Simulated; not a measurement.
Records of electronic-structure calculations.

### Relaxing H5PbC2SIN6 (P2_1/c) (128 atoms)

The cell holds 128 atoms: 40 H, 8 Pb, 16 C, 8 S, 8 I and 48 N. Its edges and angles: a = 10.200 Å, b = 11.757 Å, c = 15.488 Å, α = 90.0°, β = 106.6°, γ = 90.0°. It derives from H5PbC2SIN6 (P2_1/c), repeated 1×1×2. H5PbC2SIN6, space group P2_1/c, structure from the Crystallography Open Database, 1 x 1 x 2 conventional cells; every coordinate displaced by a Gaussian of 0.03 A; then relaxed.

- method: Kohn-Sham DFT, PBE+D4, PAW (set soft_2, large core), plane waves
- program: unnamed code
- settings of one run: cutoff 420 eV, 1×1×1 k-mesh, fixed occupations, threads 4, repeats 1×1×1
- cost: 3 runs, 5.7 min in all on 4 threads of Intel Xeon 6975P-C (Granite Rapids), shared host (the runs of this entry)
- notes: One k-point samples the zone, so gaps and level spacings can miss the band edges. The program’s warnings: datasets by core and dispersion switch in reach. Only the Γ point is sampled, in a cell whose shortest periodic width is 10 Å. The levels lack spin–orbit coupling, which is large for the heavy elements here.
- energy change in the relaxation: -438.2 meV/atom
- r.m.s. displacement: 0.617 Å
- largest displacement: 1.637 Å
- free energy per atom: -1303.9753 eV/atom
- density: 3.578 g/cm³
- pressure: -0.00743 GPa
- r.m.s. force component: 0.0033 eV/Å
- spacing of highest filled and lowest empty level: 3.014 eV
- wall time of the 3 DFT runs: 5.7 min

Relaxation lowers the energy by 438 meV/atom and moves atoms by 0.62 Å r.m.s.; the r.m.s. force component goes from 5.2 to 0.0033 eV/Å, the pressure goes from 13 to -0.0074 GPa, and the gap from 2.37 to 3.01 eV. Displacements are taken in the final cell, so they leave out its strain. The cell grew by 0.8 % in volume.

[Hosts, paths, dates, database ids (printed as entryN), source tags and the programs' standing remarks are cut or masked in the printed files.]
